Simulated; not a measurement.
# Bands, cutoff and cost in G0W0 for GeS (Pnma)

Aim: see how the G0W0 gap of GeS (Pnma) on PBE moves with empty bands and screening cutoff, and what each rung costs.

Calculated with an electronic-structure code; G0W0 on PBE, plane waves, PAW.

### 1. Set-up

The structure is orthorhombic, space group Pnma (No. 62). Conventional cell: a = 10.481 Å, b = 3.646 Å, c = 4.299 Å, α = 90.00°, β = 90.00°, γ = 90.00°. Ge has 3 S at 2.44 to 2.45 Å nearest. Nearest to S lie 3 Ge at 2.44 to 2.45 Å. Farther neighbours and most contacts between anions are not listed.

Structure file:

```cif
data_structure
_symmetry_space_group_name_H-M 'P 1'
_symmetry_Int_Tables_number 1
_cell_length_a 10.4810
_cell_length_b 3.6460
_cell_length_c 4.2990
_cell_angle_alpha 90.000
_cell_angle_beta 90.000
_cell_angle_gamma 90.000
_cell_volume 164.28
loop_
_atom_site_label
_atom_site_type_symbol
_atom_site_fract_x
_atom_site_fract_y
_atom_site_fract_z
_atom_site_occupancy
Ge1 Ge 0.12210 0.25000 0.12770 1
Ge2 Ge 0.37790 0.75000 0.62770 1
Ge3 Ge 0.62210 0.25000 0.37230 1
Ge4 Ge 0.87790 0.75000 0.87230 1
S5 S 0.84950 0.25000 0.50230 1
S6 S 0.65050 0.75000 0.00230 1
S7 S 0.34950 0.25000 0.99770 1
S8 S 0.15050 0.75000 0.49770 1
```

The cell and positions come from the Crystallography Open Database and are kept as given unless a step says otherwise. The default PAW set here is soft_2. Its files were made with PBE.

### 2. 173 empty bands, screening to 60 eV

Now the one-shot GW correction: screening in the RPA, then the self-energy of the levels asked for.

input.yaml

```yaml
crystal:
  lattice:
    - [10.481, 0.0, 0.0]
    - [0.0, 3.646, 0.0]
    - [0.0, 0.0, 4.299]
  atoms:
    - { symbol: Ge, position: [0.1221, 0.25, 0.1277] }
    - { symbol: Ge, position: [0.3779, 0.75, 0.6277] }
    - { symbol: Ge, position: [0.6221, 0.25, 0.3723] }
    - { symbol: Ge, position: [0.8779, 0.75, 0.8723] }
    - { symbol: S, position: [0.8495, 0.25, 0.5023] }
    - { symbol: S, position: [0.6505, 0.75, 0.0023] }
    - { symbol: S, position: [0.3495, 0.25, 0.9977] }
    - { symbol: S, position: [0.1505, 0.75, 0.4977] }
kpoints:
  mp_grid: { grid: [2, 4, 4] }
hamiltonian:
  xc: pbe
scf:
  occupations: { method: fixed }
gw:
  n_empty_bands: 173
  ecut_chi: 60
  qp_bands: [v2, c2]
  qp_kpoints: band_edges
  screening: { model: contour_deformation }
```

Command:

```sh
> dft run input.yaml --threads 2 --pin off --max-ram 92160MiB --backend cuda --events-out ev --progress --plain --runs-dir out --devices 1 --max-vram 13GiB  # rebuilt from the run's record
```

Numbers of over 12 decimals in the logs are rounded to 6 here.

Output:

```text
GPUs: using 1 of 1 available (devices: 1).
Engine: dft, x86_64-unknown-linux-gnu
Pseudopotentials: kind: paw
Pseudopotential: Ge, paw, valence charge 14, recommended cutoff 420 eV (normal), Ge.paw
Pseudopotential: S, paw, valence charge 6, recommended cutoff 420 eV (normal), S.paw
Functional definition: PBE
  parameter kappa = 0.804
  parameter beta = 0.066725
  exchange = pbe_x(kappa = kappa, mu = beta*pi^2/3)
  correlation = pbe_c(beta = beta)
device memory: the entry about to start is reckoned to put 1.7 GiB on a device that reports 66.1 GiB free (of which the cap on the GPU budget leaves the run 13.0 GiB)
GPU FFT provider: cuFFT
GPU libraries: cuBLAS 13.8.2, cuFFT 12.4.0, cuSOLVER 12.3.4
Crystal: 8 atoms, lattice volume = 164.281 Å³
Basis set: ecut = 420 eV, 3225 PW (Γ)
Bands: 48, of which v1, the nominal top of the filled ones, is band 40 counted from 1 (39 counted from 0)
Symmetry: 8 space group operations
Space group: Pnma (ITA 62), of the structure as read, at distance tolerance 5.5e-5 Å
k-points: 18 of 32
Non-local potential: Ge, projectors of the file, l = 0: 2, l = 1: 2, l = 2: 3, l = 3: 1
Non-local potential: S, projectors of the file, l = 0: 2, l = 1: 2, l = 2: 2
PAW form: soft (Blöchl's): semilocal exchange-correlation on the pseudo side does not see the compensation charge
PAW one-centre angular grid: Ge, 590 points (default); XC on 64 Gauss nodes
PAW one-centre angular grid: S, 110 points (default); XC on 64 Gauss nodes
Initial density: superposition of atomic densities (neutral atoms: chi_scale 0, normalization atom), corrected by the library's trained network
Initial wavefunctions: pseudopotential atomic-orbital guess
GPU buffer pool allocated for 54000 grid points (all kernels)
GPU transforms: local potential and band sums: pruned to the plane-wave sphere, on 72×25×30
Functional: x = pbe(κ = 0.804, μ = 0.219515), c = pbe(β = 0.066725)
SCF iter   1: F=—  HF=-20790.263277 eV  |F-HF|=—  |Δ(HF+E_count)|=         —  Δρ=1.66e-3  dr2=7.45e-3  ethr=1.77e-3  ⟨swp⟩=4.9  Hψ=2842  notcnv=0  defer=91
preconditioner: auto → Resta (q_TF=auto, 2.420 Å⁻¹)  ε∞=3.0  [insulator: Δε(μ)=1.106 eV  Ē_g=18.227 eV  n_scr=44 (ndim 8)  ℏωp=25.9 eV  f_vac=0.000  ε∞_Penn≈3.0]
SCF iter   2: F=—  HF=-20790.260384 eV  |F-HF|=—  |Δ(HF+E_count)|=   2.89e-3  Δρ=7.18e-4  dr2=7.38e-4  ethr=9.31e-6  ⟨swp⟩=2.3  Hψ=1306  notcnv=0  defer=103
SCF iter   3: F=—  HF=-20790.260783 eV  |F-HF|=—  |Δ(HF+E_count)|=   3.99e-4  Δρ=2.79e-4  dr2=8.75e-5  ethr=9.22e-7  ⟨swp⟩=2.0  Hψ=1138  notcnv=0  defer=102
SCF iter   4: F=—  HF=-20790.260886 eV  |F-HF|=—  |Δ(HF+E_count)|=   1.03e-4  Δρ=7.21e-5  dr2=6.84e-6  ethr=1.09e-7  ⟨swp⟩=2.0  Hψ=1528  notcnv=0  defer=63
SCF iter   5: F=—  HF=-20790.260887 eV  |F-HF|=—  |Δ(HF+E_count)|=   1.17e-6  Δρ=2.15e-5  dr2=6.51e-7  ethr=8.55e-9  ⟨swp⟩=2.0  Hψ=1528  notcnv=0  defer=65
SCF iter   6: F=-20790.260888 eV  HF=-20790.260888 eV  |F-HF|=8.83e-8  |Δ(HF+E_count)|=   5.79e-7  Δρ=7.03e-6  dr2=5.69e-8  ethr=1.25e-10  ⟨swp⟩=8.8  Hψ=2925  notcnv=0
SCF 1 converged in 6 iterations: F = -20790.260888 eV  dr2 = 5.69e-8
  greatest PAW one-centre occupation: 0.998 electrons in one spin orbital (limit 2), on the Ge atom at site 3 (counted from 0), in its partial waves of l = 2
device memory: the entry about to start is reckoned to put 2.0 GiB (of the 2.1 GiB reckoned in all, the device holds 0.1 GiB already) on a device that reports 65.2 GiB free (of which the cap on the GPU budget leaves the run 12.9 GiB)
NSCF: frozen V_eff on 18 k-points
the band table was solved once the SCF had ended and its energy, with any forces and stress, was formed, with the checks that follow a solve (3110 applications of the Hamiltonian). They found nothing against the state; the energy, forces and stress were not computed again (output.eigenvalues in the input reference)
device memory: the entry about to start is reckoned to put 3.0 GiB on a device that reports 64.5 GiB free (of which the cap on the GPU budget leaves the run 13.0 GiB)
NSCF: frozen V_eff on 18 k-points
G₀W₀ screening: q 1/18
[... further progress lines ...]
SCF converged after 6 iterations
Free energy (F): -20790.260888 eV
Harris-Foulkes:  -20790.260888 eV  (|F-HF|=8.83e-8)
Internal energy: -20790.260888 eV  (E = F + TS)
E sigma→0 (E₀):  -20790.260888 eV
Fermi energy:    7.566036 eV
--- Per-component energies (eV) ---
  E_band       = -599.351483
  E_kinetic    = 865.504823
  E_local      = -10258.136378  (includes V_loc(G=0)·N_el)
  E_nonlocal   = 1772.341975
  E_hartree    = 4431.875604
  E_xc         = -689.954077
  E_vxc        = -606.282673  (∫ρ·V_xc dr)
  E_paw        = -10461.817642  (= ΣΔE_a)
  E_vpaw       = -1236.530469  (= ΣTr[D̂ρ^β])
  E_aug_tail   = 0.001344  (compensation charges beyond the density's cutoff)
  E_ewald      = -6450.076537
  E_smearing   = -0.000000  (= −TS)
  E_closure    = 0.000000  (closes the sum)
  Σ components = -20790.260888   (vs F -20790.260888, Δ=0.00e0)
--- Band table (eV; the first three rows and the last of 18) ---
  k-point 0: bands = [... 36 lower, 5.9035, 6.7165, 6.7253, 7.5660, 8.6927, 10.1448, 10.3521, 10.6213, ... 4 higher]
  k-point 1: bands = [... 36 lower, 5.9501, 6.5244, 7.3105, 7.4823, 9.0925, 9.4677, 10.0258, 10.3660, ... 4 higher]
  k-point 2: bands = [... 36 lower, 6.6146, 6.6146, 7.3829, 7.3829, 9.3024, 9.3024, 10.1717, 10.1717, ... 4 higher]
  k-point 17: bands = [... 36 lower, 6.1299, 6.1299, 6.1299, 6.1299, 10.4090, 10.4090, 10.4090, 10.4090, ... 4 higher]
--- G₀W₀: contour deformation, 6 samples at zero and on the imaginary axis and 1 off it, 32 q-points, 173 empty bands' worth ---
  eigenvalues of the whole cell's RPA ε∞ on this k-mesh (on a slab, of 1 + 4πα/V) = 11.1270, 11.6788, 16.0902; static W/v taken at q = 0 is 0.079964
  bands read: the sum over 213 bands ends inside a degenerate multiplet in 14 slots, whose members it reads at an even weight; the widest, k=15: bands 213 to 216 (counted from 1) at 1/4 each
  gw.qp_kpoints: band_edges: 10 of 18 stored k-points solved, in 1 pass; an edge of the gap read off the rows below is read off those points alone
    valence top: of the k-points left out ik 10 came nearest to being solved in a further pass, in band 40 (counted from 1, as in the quasiparticle table): it holds the edge there only if its correction is more favourable than any solved in that band by at least 0.575 eV; those differ by 0.229 eV
    conduction bottom: of the k-points left out ik 7 came nearest to being solved in a further pass, in band 41 (counted from 1, as in the quasiparticle table): it holds the edge there only if its correction is more favourable than any solved in that band by at least 0.525 eV; those differ by 0.152 eV
    ik  band        ε_KS         Σx   Σc(E_QP)       V_xc       Z   E_QP_lin       E_QP  E_QP is
     0    39      6.7253   -16.7438     2.0698   -14.5697  0.7429     6.6208     6.6210  root
     0    40      7.5660   -17.0006     1.5712   -15.4705  0.7529     7.6071     7.6071  root
     0    41      8.6927    -8.5104    -3.3292   -12.1730  0.7759     9.0276     9.0262  root
     0    42     10.1448    -7.7734    -3.8686   -11.9632  0.7675    10.4678    10.4660  root
     1    39      7.3105   -16.8323     1.5303   -15.3388  0.7529     7.3473     7.3473  root
     1    40      7.4823   -17.0280     1.4881   -15.5942  0.7537     7.5365     7.5366  root
     1    41      9.0925    -8.4534    -3.4890   -12.3172  0.7735     9.4693     9.4673  root
     1    42      9.4677    -9.1418    -3.6202   -13.1848  0.7743     9.8933     9.8906  root
     2    39      7.3829   -16.3642     1.0883   -15.3674  0.7589     7.4743     7.4744  root
     2    40      7.3829   -16.3642     1.0883   -15.3674  0.7589     7.4743     7.4744  root
     2    41      9.3024    -9.5743    -3.3796   -13.3753  0.7724     9.7263     9.7238  root
     2    42      9.3024    -9.5743    -3.3796   -13.3753  0.7724     9.7263     9.7238  root
     3    39      6.9774   -16.2723     1.6618   -14.5368  0.7506     6.9036     6.9037  root
     3    40      7.2252   -16.7428     1.4996   -15.2478  0.7544     7.2298     7.2298  root
     3    41      9.1132    -8.4109    -3.4973   -12.2199  0.7739     9.4262     9.4248  root
     3    42      9.1524    -8.5000    -3.5474   -12.4250  0.7736     9.5320     9.5299  root
     4    39      6.7962   -16.3693     1.7547   -14.5445  0.7488     6.7261     6.7262  root
     4    40      7.0437   -16.5089     1.6171   -14.8505  0.7523     7.0024     7.0025  root
     4    41      9.0827    -9.1098    -3.4515   -12.9766  0.7742     9.5003     9.4979  root
     4    42      9.7581    -8.2180    -3.6969   -12.2875  0.7691    10.1331    10.1308  root
     6    39      6.4590   -16.1717     1.7340   -14.3482  0.7480     6.3694     6.3696  root
     6    40      6.4590   -16.1717     1.7340   -14.3482  0.7480     6.3694     6.3696  root
     6    41      9.1265    -8.0841    -3.4862   -11.8454  0.7752     9.4026     9.4016  root
     6    42      9.1265    -8.0841    -3.4862   -11.8454  0.7752     9.4026     9.4016  root
[...]
12    39      7.1238   -16.7022     1.6416   -15.0361  0.7519     7.0993     7.0993  root
    12    40      7.1238   -16.7022     1.6416   -15.0361  0.7519     7.0993     7.0993  root
    12    41      9.4328    -8.9026    -3.5029   -12.7979  0.7698     9.8275     9.8252  root
    12    42      9.4328    -8.9026    -3.5029   -12.7979  0.7698     9.8275     9.8252  root
    15    39      6.0847   -15.8776     1.8071   -13.9329  0.7447     5.9467     5.9471  root
    15    40      6.0847   -15.8776     1.8071   -13.9329  0.7447     5.9467     5.9471  root
    15    41      9.4021    -9.1269    -3.5041   -13.0221  0.7708     9.7955     9.7932  root
    15    42      9.4021    -9.1269    -3.5041   -13.0221  0.7708     9.7955     9.7932  root
```

Run time: 14 s. Hardware: 1 × NVIDIA H100 80GB HBM3 (shared by 6 runs) with 2 threads of AMD EPYC 7R13 (Zen 3), shared host; peak memory 1.4 GiB.

This step gave:

| Item | Value |
| --- | --- |
| bands summed | 213 |
| RPA ε∞ on this mesh (eigenvalues) | 11.13, 11.68, 16.09 |
| plane waves in the screening matrix | 185 |
| q-points in the mesh | 32 |
| G0W0 gap on the mesh | 1.419 eV |
| k of the valence top | 0, 0, 0 |
| k of the conduction bottom | 0, 0, 0 |
| starting gap on the mesh | 1.127 eV |
| Z at the valence top | 0.7529 |
| Z at the conduction bottom | 0.7759 |
| least direct G0W0 gap on the computed points | 1.419 eV |

The gap on the mesh goes from 1.13 eV to 1.42 eV, a correction of +0.29 eV. Between the two edge states, bare exchange in place of the xc potential would open the gap by 5.19 eV, and correlation takes back 4.90 eV.

### 3. 490 empty bands, screening to 120 eV

Bands and screening cutoff are moved together, since each hides the error of the other.

Changes to input.yaml since step 2:

```diff
@@ -21,4 +21,4 @@
 gw:
-  n_empty_bands: 173
-  ecut_chi: 60
+  n_empty_bands: 490
+  ecut_chi: 120
   qp_bands: [v2, c2]
```

Output:

```text
GPUs: using 1 of 1 available (devices: 1).
[...]
GPU FFT provider: cuFFT
GPU libraries: cuBLAS 13.8.2, cuFFT 12.4.0, cuSOLVER 12.3.4
Crystal: 8 atoms, lattice volume = 164.281 Å³
Basis set: ecut = 420 eV, 3225 PW (Γ)
Bands: 48, of which v1, the nominal top of the filled ones, is band 40 counted from 1 (39 counted from 0)
Symmetry: 8 space group operations
[...]
k-points: 18 of 32
[...]
GPU buffer pool allocated for 54000 grid points (all kernels)
[...]
SCF iter   1: F=—  HF=-20790.263277 eV  |F-HF|=—  |Δ(HF+E_count)|=         —  Δρ=1.66e-3  dr2=7.45e-3  ethr=1.77e-3  ⟨swp⟩=4.9  Hψ=2842  notcnv=0  defer=91
[...]
SCF iter   6: F=-20790.260888 eV  HF=-20790.260888 eV  |F-HF|=8.83e-8  |Δ(HF+E_count)|=   5.79e-7  Δρ=7.03e-6  dr2=5.69e-8  ethr=1.25e-10  ⟨swp⟩=8.8  Hψ=2925  notcnv=0
SCF 1 converged in 6 iterations: F = -20790.260888 eV  dr2 = 5.69e-8
[...]
NSCF: frozen V_eff on 18 k-points
[...]
G₀W₀ screening: q 1/18
[... further progress lines ...]
SCF converged after 6 iterations
Free energy (F): -20790.260888 eV
[...]
Internal energy: -20790.260888 eV  (E = F + TS)
E sigma→0 (E₀):  -20790.260888 eV
Fermi energy:    7.566036 eV
[...]
--- Band table (eV; the first three rows and the last of 18) ---
  k-point 0: bands = [... 36 lower, 5.9035, 6.7165, 6.7253, 7.5660, 8.6927, 10.1448, 10.3521, 10.6213, ... 4 higher]
  k-point 1: bands = [... 36 lower, 5.9501, 6.5244, 7.3105, 7.4823, 9.0925, 9.4677, 10.0258, 10.3660, ... 4 higher]
  k-point 2: bands = [... 36 lower, 6.6146, 6.6146, 7.3829, 7.3829, 9.3024, 9.3024, 10.1717, 10.1717, ... 4 higher]
  k-point 17: bands = [... 36 lower, 6.1299, 6.1299, 6.1299, 6.1299, 10.4090, 10.4090, 10.4090, 10.4090, ... 4 higher]
[...]
0    39      6.7253   -16.7438     1.7411   -14.5697  0.7386     6.2885     6.2923  root
     0    40      7.5660   -17.0006     1.1886   -15.4705  0.7481     7.2229     7.2246  root
     0    41      8.6927    -8.5104    -3.6021   -12.1730  0.7743     8.7533     8.7532  root
     0    42     10.1448    -7.7734    -4.1203   -11.9632  0.7654    10.2144    10.2143  root
     1    39      7.3105   -16.8323     1.1547   -15.3388  0.7485     6.9700     6.9717  root
     1    40      7.4823   -17.0280     1.0977   -15.5942  0.7490     7.1446     7.1462  root
     1    41      9.0925    -8.4534    -3.7648   -12.3172  0.7716     9.1916     9.1914  root
     1    42      9.4677    -9.1418    -3.9197   -13.1848  0.7719     9.5912     9.5909  root
[...]
15    39      6.0847   -15.8776     1.4853   -13.9329  0.7421     5.6209     5.6253  root
    15    40      6.0847   -15.8776     1.4853   -13.9329  0.7421     5.6209     5.6253  root
    15    41      9.4021    -9.1269    -3.7927   -13.0221  0.7683     9.5047     9.5045  root
    15    42      9.4021    -9.1269    -3.7927   -13.0221  0.7683     9.5047     9.5045  root
```

It took 30 s on 1 × NVIDIA H100 80GB HBM3 (shared by 6 runs) with 2 threads; peak memory 2.4 GiB; 46 s of CPU time.

This step gave:

```yaml
bands_summed: 530
rpa_eps_infinity_on_this_mesh_eigenvalues: 11.06, 11.59, 16.03
plane_waves_in_the_screening_matrix: 487
q_points_in_the_mesh: 32
g0w0_gap_on_the_mesh: 1.529 eV
k_of_the_valence_top: 0, 0, 0
k_of_the_conduction_bottom: 0, 0, 0
starting_gap_on_the_mesh: 1.127 eV
z_at_the_valence_top: 0.7481
z_at_the_conduction_bottom: 0.7743
least_direct_g0w0_gap_on_the_computed_points: 1.529 eV
```

Against the run with 2×4×4 mesh, 173 empty bands, screening to 60 eV, the gap moves by +0.11 eV.

### 4. 1055 empty bands, screening to 200 eV

Changes to input.yaml since step 3:

```diff
@@ -21,4 +21,4 @@
 gw:
-  n_empty_bands: 490
-  ecut_chi: 120
+  n_empty_bands: 1055
+  ecut_chi: 200.0
   qp_bands: [v2, c2]
```

Output:

```text
GPUs: using 1 of 1 available (devices: 1).
[...]
GPU FFT provider: cuFFT
GPU libraries: cuBLAS 13.8.2, cuFFT 12.4.0, cuSOLVER 12.3.4
Crystal: 8 atoms, lattice volume = 164.281 Å³
Basis set: ecut = 420 eV, 3225 PW (Γ)
Bands: 48, of which v1, the nominal top of the filled ones, is band 40 counted from 1 (39 counted from 0)
Symmetry: 8 space group operations
[...]
k-points: 18 of 32
[...]
1    42      9.4677    -9.1418    -4.0552   -13.1848  0.7716     9.4556     9.4556  root
[...]
15    39      6.0847   -15.8776     1.3362   -13.9329  0.7418     5.4683     5.4762  root
    15    40      6.0847   -15.8776     1.3362   -13.9329  0.7418     5.4683     5.4762  root
    15    41      9.4021    -9.1269    -3.9263   -13.0221  0.7679     9.3710     9.3709  root
    15    42      9.4021    -9.1269    -3.9263   -13.0221  0.7679     9.3710     9.3709  root
[key lines of the parts left out:]
SCF converged after 6 iterations
Free energy (F): -20790.260888 eV
Fermi energy:    7.566036 eV
```

It took 69 s on 1 × NVIDIA H100 80GB HBM3 (shared by 6 runs) with 2 threads; peak memory 5.1 GiB.

Numbers from this step:

```yaml
bands_summed: 1095
rpa_eps_infinity_on_this_mesh_eigenvalues: 11.05, 11.57, 16.02
plane_waves_in_the_screening_matrix: 1057
g0w0_gap_on_the_mesh: 1.600 eV
k_of_the_valence_top: 0, 0, 0
k_of_the_conduction_bottom: 0, 0, 0
starting_gap_on_the_mesh: 1.127 eV
least_direct_g0w0_gap_on_the_computed_points: 1.600 eV
```

Against the run with 2×4×4 mesh, 490 empty bands, screening to 120 eV, the gap moves by +0.07 eV.

(Continued in part 2 of 2.)

[Paths, hosts, dates, memory and timing lines, banners, echoed tables and standing remarks are left out of the program output.]

[Logs are printed without paths, hosts, clocks, repeated set-up lines and the standing remarks that a program may print on its own settings, such as how far it seeks lower states.]

[Runs of the session that timed out or met a known fault of the program may be left out.]

[Cells called generated may have been cut or substituted from an entry of the Crystallography Open Database or the Materials Project.]

[Hosts, paths, dates, database ids (printed as entryN), source tags and the programs' standing remarks are cut or masked in the printed files.]
